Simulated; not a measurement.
# V_C in K2PdC2 (P-3m1), charge +2, part 2 of 2

Wanted: the geometry of V_C at charge +2 in K2PdC2 (P-3m1), and the states that it brings. We take a cell of 60 host atoms with 1 C taken out.

Plane-wave PAW DFT, PBEsol; relaxation and single points of a defect supercell at fixed charge in a uniform background.

So far: Starting point; Geometry, PBEsol.

### 3. Single point on the relaxed structure

Level of this step: plane-wave PAW DFT, PBEsol; single point of a charged defect supercell on the structure relaxed with PBEsol.

This run also reports how far each state near the gap is spread.

File qp2.point/input.yaml:

```yaml
crystal:
  checkpoint: "../qp2.relax.run"
  host: checkpoint
total_charge: 2
basis:
  ecutwfc: 420
  xc_grid: 2
hamiltonian:
  xc: pbesol
kpoints:
  mp_grid: { grid: [1, 1, 1], shift: [0.25, 0.25, 0.25] }
scf:
  occupations: { method: fixed }
  max_iter: 100
output:
  forces: true
  eigenvalues: true
  charged_corrections:
    epsilon: [3.61, 3.61, 9.37]
    static_epsilon: [6.18, 6.18, 20.91]
    defect_position: [0.5, 0.666667, 0.310098]
  eigenstates: { localisation: true }
  populations: true
  band_densities: [{ bands: [v1, v1] }, { bands: [c1, c1] }]
  write_density: true
  write_potential: true
  volumetric_format: npy
  elf: true
checkpoint:
  read: "../qp2.relax.run"
  write: "../qp2.point.run"
  compress: false
  write_wavefunctions: false
  write_every: 100000
```

Run with:

```bash
$ dft run input.yaml --threads 4 --pin off --max-ram 6594MiB --backend cpu --events-out ev --progress --plain --runs-dir out
```

Numbers of over 12 decimals in the logs are rounded to 6 here.

Log:

```text
[...]
crystal.checkpoint: the structure is that of <dir>, a `relax` run, at its step 7: its result, under pbesol at a charge of 2 e; 59 atoms read, 0 with a starting moment; crystal.structure_sha256 for this input is
[...]
Crystal: 59 atoms, lattice volume = 1405.716 Å³
Basis set: ecut = 420 eV, 27449 PW (Γ), exchange–correlation on 144×216×144 points (8 copies of the dense FFT grid, shifted against one another)
Bands: 320, of which v1, the nominal top of the filled ones, is band 261 counted from 1 (260 counted from 0)
Symmetry: 1 space group operations
[...]
k-points: 1
[...]
Stability of the state it starts from, as read at its close in the unpolarized treatment: not read negative (Ritz values of 1 − χ₀K, real part plus size of imaginary part, from 1.3 to 1.3, by its mixing steps under no symmetry)
[...]
SCF iter   1: F=—  HF=-124940.996601 eV  |F-HF|=—  |Δ(HF+E_count)|=         —  Δρ=1.38e-6  dr2=3.75e-8  ethr=2.27e-11  ⟨swp⟩=3.0  Hψ=788  notcnv=0
[...]
SCF iter   4: F=-124940.996601 eV  HF=-124940.996601 eV  |F-HF|=9.43e-9  |Δ(HF+E_count)|=   4.47e-9  Δρ=7.36e-7  dr2=1.98e-8  ethr=7.19e-12  ⟨swp⟩=5.0  Hψ=1645  notcnv=0
SCF 1 converged in 4 iterations: F = -124940.996601 eV  dr2 = 1.98e-8
[...]
SCF converged after 4 iterations
Free energy (F): -124940.996601 eV
[...]
Internal energy: -124940.996601 eV  (E = F + TS)
E sigma→0 (E₀):  -124940.996601 eV
Fermi energy:    4.785551 eV
[...]
--- Forces (eV/Å), atoms counted from 1 ---
  atom   1  K     -0.00067757    -0.00062364    -0.00095095
  atom   2  K     -0.00278800     0.00270312    -0.00039100
  [... 8 atoms left out ...]
  atom  11  K     -0.00041284     0.00314289     0.00152372
  atom  12  K      0.00254451    -0.00216986     0.00045305
  [... 8 atoms left out ...]
  atom  21  K      0.00208041    -0.00379134    -0.00143270
  [... 20 atoms left out ...]
  atom  42  K     -0.00219294    -0.00051078     0.00099620
  [... 8 atoms left out ...]
  atom  51  K     -0.00259252     0.00117738     0.00173446
  atom  52  K     -0.00094977    -0.00357563     0.00131395
  atom  53  Pd    -0.00462579    -0.00669602    -0.00069145
  atom  54  C      0.00553548     0.00256528    -0.01008281
  [... 2 atoms left out ...]
  atom  57  Pd    -0.00743939     0.00067423    -0.00113671
  [... 1 atom left out ...]
  atom  59  C      0.00039867     0.00131901     0.00785225
  max |Σ_I F_I| component: 2.10e-5 eV/Å
[...]
F Makov-Payne    = n/a  (the rows are of the electrons' constant alone; dft place-levels tells what screens the charge)
[...]
--- Band table (eV) ---
[...]
--- Löwdin populations: 59 sites ---
  site symbol       q [e]
     0      K      8.4036
     1      K      8.4056
  [... 8 atoms left out ...]
    10      K      8.4417
    11      K      8.4378
  [... 8 atoms left out ...]
    20      K      8.4366
  [... 20 atoms left out ...]
    41      K      8.4311
  [... 8 atoms left out ...]
    50      K      8.4416
    51      K      8.4382
    52     Pd     17.0120
    53      C      4.8316
  [... 2 atoms left out ...]
    56     Pd     17.4256
  [... 1 atom left out ...]
    58      C      4.5617
  spilling = 0.007776 (of n_electrons = 522.000000)
--- Band densities, each state counted as filled ---
  window                                       electrons  max residual (eV)  cut levels
  bands: [v1, v1]                               2.000000             2.4e-9           0
  bands: [c1, c1]                               2.000000             5.8e-6           0
```

The job ended after 28 s (4 threads of Arm Neoverse V2, shared host; peak memory 2.4 GiB).

From eigenstates.tsv, first k-point; energies on the run's zero. The participation number counts the atoms that a state is spread over, of 59; bands count from 0.

```
spin  band  energy (eV)  occupation  participation  largest share on  share
both   255        4.726        2.00           21.4              Pd13   0.09
both   256        4.752        2.00           18.7              Pd43   0.12
both   257        4.760        2.00           19.1               Pd3   0.11
both   258        4.766        2.00           18.4              Pd38   0.12
both   259        4.781        2.00           17.9              Pd43   0.10
both   260        4.786        2.00           20.3              Pd38   0.09
both   261        4.849        0.00            4.4               C54   0.42
both   262        4.860        0.00            4.5               C54   0.42
both   263        6.780        0.00            8.1              Pd57   0.31
both   264        6.871        0.00           43.6              Pd57   0.07
both   265        6.947        0.00           33.0              Pd57   0.11
```

Under PBEsol at one point at (¼, ¼, ¼), the highest filled state is spread over 20 of 59 atoms, and the lowest empty one, 0.06 eV above it, is spread over 4 of 59 atoms.

Valence electrons by atom (Löwdin), nearest atoms first, with the excess over far atoms of the same element, which can also hold differences between inequivalent host sites (the log counts sites from 0):

```
atom  distance from the centre (Å)  electrons  excess
 C54                          1.30      4.832   0.130
Pd57                          1.99     17.426   0.084
 K51                          3.04      8.442   0.035
 K21                          3.05      8.437   0.030
 K11                          3.06      8.442   0.035
Pd53                          3.14     17.012  -0.329
 K12                          3.55      8.438   0.031
 K42                          3.57      8.431   0.024
```

Smooth density of the highest filled band in the bc plane at fractional x = 0.500, through the centre, with atoms of Pd and C within 0.45 Å of it.

Ten even steps from '0' (0.00 Å⁻³) to '9' (0.10 Å⁻³), each cell a mean:
```
8000000000000262000000000000000000000000003
1000000000000000000000000000000000000000000
0000000000000000000000000000000000000000000
0000000000000000000000000000000000000000000
2000000000000011000000000000000000000000001
0000000000000000000000000000000000000000000
1000000000000010000000000000000000000000000
1000000000000010000000000000000000000000001
0000000000000000000000000000000000000000000
0000000000000000000000000000000000000000000
3100000000000132000000000000000000000000001
9000000000000072000000000000000000000000002
8000000000000262000000000000000000000000004
1000000000000110000000000000000000000000001
0000000000000000000000000000000000000000000
0000000000000000000000000000000000000000000
2000000000000011000000000000000000000000001
0000000000000000000000000000000000000000000
1000000000000010000000000000000000000000000
2000000000000010000000000000000000000000001
0000000000000000000000000000000000000000000
0000000000000000000000000000000000000000000
3100000000000132100000000000000000000000001
9000000000000072000000000000000000000000001
```
Columns run along b (15.3 Å), rows up along c (10.5 Å). Atoms in or near the plane, at fractional coordinates: Pd at (0.00, 0.00), C at (0.00, 0.31), C at (0.00, 0.19), Pd at (0.00, 0.50), C at (0.00, 0.81), C at (0.00, 0.69), Pd at (0.33, 0.00), C at (0.33, 0.31), C at (0.33, 0.19), Pd at (0.33, 0.50), C at (0.33, 0.81), C at (0.33, 0.69), Pd at (0.67, 0.01), C at (0.67, 0.19) and more.

Smooth density of the lowest empty band in the bc plane at fractional x = 0.500, through the centre, with atoms of Pd and C within 0.45 Å of it.

Ten even steps from '0' (0.00 Å⁻³) to '9' (0.33 Å⁻³), each cell a mean:
```
0000000000000000000000000002442000000000000
0000000000000000000000000000000000000000000
0000000000000000000000000000000000000000000
0000000000000000000000000000000000000000000
0000000000000000000000000000000000000000000
0000000000000000000000000000000000000000000
0000000000000000000000000000000000000000000
0000000000000000000000000000000000000000000
0000000000000000000000000000000000000000000
0000000000000000000000000000000000000000000
0000000000000000000000000000000000000000000
0000000000000000000000000000110000000000000
0000000000000000000000000000100000000000000
0000000000000000000000000000000000000000000
0000000000000000000000000000000000000000000
0000000000000000000000000000000000000000000
0000000000000000000000000000000000000000000
0000000000000000000000000000000000000000000
0000000000000000000000000013333100000000000
0000000000000000000000000025995200000000000
0000000000000000000000000001111000000000000
0000000000000000000000000000000000000000000
0000000000000000000000000002552000000000000
0000000000000000000000000000550000000000000
```
Columns run along b (15.3 Å), rows up along c (10.5 Å). Atoms in or near the plane, at fractional coordinates: Pd at (0.00, 0.00), C at (0.00, 0.31), C at (0.00, 0.19), Pd at (0.00, 0.50), C at (0.00, 0.81), C at (0.00, 0.69), Pd at (0.33, 0.00), C at (0.33, 0.31), C at (0.33, 0.19), Pd at (0.33, 0.50), C at (0.33, 0.81), C at (0.33, 0.69), Pd at (0.67, 0.01), C at (0.67, 0.19) and more.

Valence density in the bc plane at fractional x = 0.500, through the centre, with atoms of Pd and C within 0.45 Å of it. It is the smooth field of the valence electrons, not physical close to the nuclei.

Ten steps, logarithmic in the rise over the least value, from '0' (0 e/Å³) to '9' (13 e/Å³), each cell a mean:
```
9852100000126899631000000147887410000001379
6531000000013565421000000124554210000001246
4321000000012444310000000123443210000001234
5431000000013555320000000124554210000001235
5531000000023555421000000134554210000001245
6531000000023565421000000134664210000001245
6531000000023565421000000134664210000001245
5531000000013555421000000134554210000001245
5431000000013454320000000124554210000001235
4321000000012444311000000123443210000001234
8742000000125787531000000146886310000001357
9862100000136999741000000258998520000001479
9852100000126899631000000258997420000001479
6531000000013566421000000125664210000001246
4321000000012444310000000011221000000001234
5431000000013455421000000000110000000001245
5531000000013555421000000001111000000001245
6531000000013565421000000012332100000001245
6531000000013565421000000124554210000001245
5531000000013555421000000124554210000001245
5431000000013454320000000124554210000001235
4421000000012454321000000124554210000001234
8742000000125787531000000247887410000001357
9963100000136999741000000258998520000001479
```
Columns run along b (15.3 Å), rows up along c (10.5 Å). Atoms in or near the plane, at fractional coordinates: Pd at (0.00, 0.00), C at (0.00, 0.31), C at (0.00, 0.19), Pd at (0.00, 0.50), C at (0.00, 0.81), C at (0.00, 0.69), Pd at (0.33, 0.00), C at (0.33, 0.31), C at (0.33, 0.19), Pd at (0.33, 0.50), C at (0.33, 0.81), C at (0.33, 0.69), Pd at (0.67, 0.01), C at (0.67, 0.19) and more.

### 4. A variation

The first relaxation is repeated from another random start, with a change in its input.

File qp2.try0/input.yaml:

```yaml
crystal:
  lattice:
    - [10.17387593, -6.0e-08, 0.0]
    - [-7.63040687, 13.21625255, 0.0]
    - [0.0, 0.0, 10.45449207]
  atoms:
    - { symbol: K, position: [0.33333333, 0.11111111, 0.35991849] }
    - { symbol: K, position: [0.16666667, 0.22222222, 0.14008151] }
[... 8 atom lines left out ...]
    - { symbol: K, position: [0.33333333, 0.44444444, 0.35991849] }
    - { symbol: K, position: [0.16666667, 0.55555556, 0.14008151] }
[... 8 atom lines left out ...]
    - { symbol: K, position: [0.33333333, 0.77777778, 0.35991849] }
[... 20 atom lines left out ...]
    - { symbol: K, position: [0.66666667, 0.55555556, 0.14008151] }
[... 4 atom lines left out ...]
    - { symbol: K, position: [0.66666667, 0.55555556, 0.64008151] }
[... 3 atom lines left out ...]
    - { symbol: K, position: [0.83333333, 0.77777778, 0.35991849] }
    - { symbol: K, position: [0.66666667, 0.88888889, 0.14008151] }
    - { symbol: Pd, position: [0.5, 0.66666667, 0.0] }
    - { symbol: C, position: [0.5, 0.66666667, 0.18926006] }
[... 1 atom line left out ...]
    - { symbol: K, position: [0.66666667, 0.88888889, 0.64008151] }
    - { symbol: Pd, position: [0.5, 0.66666667, 0.5] }
[... 1 atom line left out ...]
    - { symbol: C, position: [0.5, 0.66666667, 0.68926006] }
  host:
    repeats: [2, 3, 2]
    atoms:
      - { symbol: K, position: [0.66666667, 0.33333333, 0.71983697] }
      - { symbol: K, position: [0.33333333, 0.66666667, 0.28016303] }
      - { symbol: Pd, position: [0.0, 0.0, 0.0] }
      - { symbol: C, position: [0.0, 0.0, 0.62147987] }
      - { symbol: C, position: [0.0, 0.0, 0.37852013] }
total_charge: 2
basis:
  ecutwfc: 420
  xc_grid: 2
hamiltonian:
  xc: pbesol
kpoints:
  mp_grid: { grid: [1, 1, 1], shift: [0.25, 0.25, 0.25] }
scf:
  occupations: { method: fixed }
  max_iter: 100
output:
  forces: true
  charged_corrections:
    epsilon: [3.61, 3.61, 9.37]
    static_epsilon: [6.18, 6.18, 20.91]
    defect_position: [0.5, 0.666667, 0.310098]
relax:
  f_tol: 0.02
  max_steps: 40
  random_displacement: { seed: 461 }
  constraints:
    - { sites: [0, 1, 2, 3, 4, 5, 6, 7, 8, 9, 12, 13, 14, 15, 16, 17, 18, 19, 21, 22, 23, 24, 25, 26, 27, 28, 29, 30, 31, 32, 33, 34, 35, 36, 37, 38, 39, 40, 42, 43, 44, 45, 46, 47, 48, 49, 54, 55, 57, 58], fix: xyz }
```

Log:

```text
[...]
Crystal: 59 atoms, lattice volume = 1405.716 Å³
Basis set: ecut = 420 eV, 27449 PW (Γ), exchange–correlation on 144×216×144 points (8 copies of the dense FFT grid, shifted against one another)
Bands: 320, of which v1, the nominal top of the filled ones, is band 261 counted from 1 (260 counted from 0)
Symmetry: 1 space group operations
k-points: 1
[...]
SCF iter   1: F=—  HF=-124943.040897 eV  |F-HF|=—  |Δ(HF+E_count)|=         —  Δρ=1.89e-2  dr2=1.49e1  ethr=1.77e-3  ⟨swp⟩=4.0  Hψ=979  notcnv=0  defer=57
[...]
SCF iter  26: F=-124940.548506 eV  HF=-124940.548508 eV  |F-HF|=2.06e-6  |Δ(HF+E_count)|=   1.59e-6  Δρ=1.31e-5  dr2=3.70e-6  ethr=1.92e-9  ⟨swp⟩=2.0  Hψ=698  notcnv=0
SCF 1 converged in 26 iterations: F = -124940.548506 eV  dr2 = 3.70e-6
[...]
relax step   1: F+E_penalty+E_count = -124940.54850552 eV  Δ(F+E_penalty+E_count) = +0.000e0 eV  max|allowed force component| = 2.641e0 eV/Å  Δτ_max = 0.0000 Å  (26 SCF iters, dr2 threshold 1.00e-5 eV, accepted)
[...]
relax step   2: F+E_penalty+E_count = -124940.80877255 eV  Δ(F+E_penalty+E_count) = -2.603e-1 eV  max|allowed force component| = 1.840e0 eV/Å  Δτ_max = 0.1659 Å  (23 SCF iters, dr2 threshold 1.00e-4 eV, accepted)
[...]
relax step   5: F+E_penalty+E_count = -124940.90981612 eV  Δ(F+E_penalty+E_count) = -4.474e-3 eV  max|allowed force component| = 3.712e-2 eV/Å  Δτ_max = 0.0223 Å  (14 SCF iters, dr2 threshold 7.60e-6 eV, accepted)
[...]
[... 8 atoms left out ...]
  atom  21  K      0.00045810     0.00013735    -0.00071444
  [... 20 atoms left out ...]
  atom  42  K      0.00096787     0.00128560     0.00015157
  [... 8 atoms left out ...]
  atom  51  K      0.00044853    -0.00040623    -0.00038836
  atom  52  K     -0.00133855     0.00085304     0.00046093
  atom  53  Pd    -0.00011775    -0.00079390    -0.00047004
  atom  54  C     -0.00076464    -0.00132478     0.00183361
  [... 2 atoms left out ...]
  atom  57  Pd     0.00042097    -0.00034906     0.01070897
  [... 1 atom left out ...]
  atom  59  C      0.00303009    -0.00202736    -0.77485794
  max |Σ_I F_I| component: 1.70e-5 eV/Å
[...]
E_corr1          = +0.385099  (monopole, in the medium of both constants, with the held ions' static answer)
[...]
--- Band table (eV) ---
[...]
--- Relaxed structure (6 steps of the walk, 6 accepted, 0 SCFs on fresh bases) ---
  F+E_penalty+E_count = -124940.90997930 eV   max|allowed force component| = 1.071e-2 eV/Å
  atoms:
    - { symbol: K, position: [0.333333, 0.111111, 0.35991849] }
    - { symbol: K, position: [0.166667, 0.222222, 0.14008151] }
    [... 8 atoms left out ...]
    - { symbol: K, position: [0.328597, 0.437647, 0.361291] }
    - { symbol: K, position: [0.150000, 0.549400, 0.140030] }
    [... 8 atoms left out ...]
    - { symbol: K, position: [0.329762, 0.781175, 0.360770] }
    [... 20 atoms left out ...]
    - { symbol: K, position: [0.673878, 0.549472, 0.139832] }
    [... 8 atoms left out ...]
    - { symbol: K, position: [0.841893, 0.781167, 0.360242] }
    - { symbol: K, position: [0.675592, 0.901090, 0.139227] }
    - { symbol: Pd, position: [0.499579, 0.666994, 0.014833] }
    - { symbol: C, position: [0.499976, 0.667076, 0.191235] }
    [... 2 atoms left out ...]
    - { symbol: Pd, position: [0.500149, 0.666571, 0.501294] }
    [... 1 atom left out ...]
    - { symbol: C, position: [0.500000, 0.666667, 0.68926006] }
[key lines of the parts left out:]
SCF converged after 17 iterations
Free energy (F): -124940.909979 eV
Fermi energy:    4.790557 eV
```

It took 2.9 min on 4 threads; peak memory 2.5 GiB; 11 min of CPU time.

The run converged with other settings, drawn as a test and not checked for convergence; the results below rest on the first set.

What was changed: neighbours alone relax (within 3.6 A).

Its energy stands 0.087 eV above that of the sound run.

From the caveats of place-levels on the PBEsol run of this state at one point at (¼, ¼, ¼), each cut to its opening words:

- charge +2: how wide its charge is, is not read beside other atoms or cores, and a band state would take no correction
- charge +2: a band-filling correction moves a carrier to the host's band edge, which changes its energy by -0.440 eV
- charge +2: the far atoms show a dipole or second moment of the defect's charge, for which the correction takes or leaves out 0.144 eV: further moments aren't read, and [...]
- charge +2: its displacements don't fall off away from the defect: farther atoms stand 0.025 Å off the host's places

### 5. Outcome

* charge: +2
* total moment: none, the run has no spin polarisation
* energy gained in the first finished relaxation of this state as set up: 3.45 eV, from the randomly displaced start
* largest displacement from the ideal sites: 0.16 Å
* atoms nearest to the centre: C 1.30, Pd 1.99, K 3.04, K 3.05, K 3.06, Pd 3.14 Å
* highest filled state at the first k-point: spread over 20 of 59 atoms
* lowest empty state at the first k-point: 0.06 eV above it, spread over 4 of 59 atoms

In words: At charge +2 the cell relaxes by 3.45 eV from its start (a figure that depends in part on that start) in its first finished relaxation; after the last one (PBEsol) atoms stand up to 0.16 Å from the ideal sites; at the first k-point the highest filled state is spread over 20 of 59 atoms and the lowest empty one lies 0.06 eV above it. place-levels (PBEsol) holds charge +2 at 0 μB, and puts (+2/+1) at 0.00 eV (with band filling) above the valence top, with a gap of 1.34 eV. The energy fell by 3.447 eV from the randomly displaced start; against the sites as typed, K52 ends farthest off, by 0.16 Å, once the mean shift is taken out. Under PBEsol at one point at (¼, ¼, ¼), the place-levels run that reads this state adds a band-filling term of -0.44 eV, which it does where it finds carriers beyond a band edge of the host. Filled and empty levels lie under 1 eV apart, and no spin-polarised run was made, so a triplet could lie lower. Keep in mind: one k-point off the zone centre stands for the whole zone; PBEsol makes the gap too small and tends to spread out bound carriers; spin–orbit coupling, which can matter with heavy atoms, is left out.

[Logs are printed without paths, hosts, clocks, repeated set-up lines and the standing remarks that a program may print on its own settings, such as how far it seeks lower states.]

[Hosts, paths, dates, database ids (printed as entryN), source tags and the programs' standing remarks are cut or masked in the printed files.]

[A defect's name tells the site on which it was built; relaxed atoms can leave that site.]

[For some hosts the program warned that the k-mesh of the response run may be too coarse for force constants and the static dielectric constant; such warnings are not shown here.]
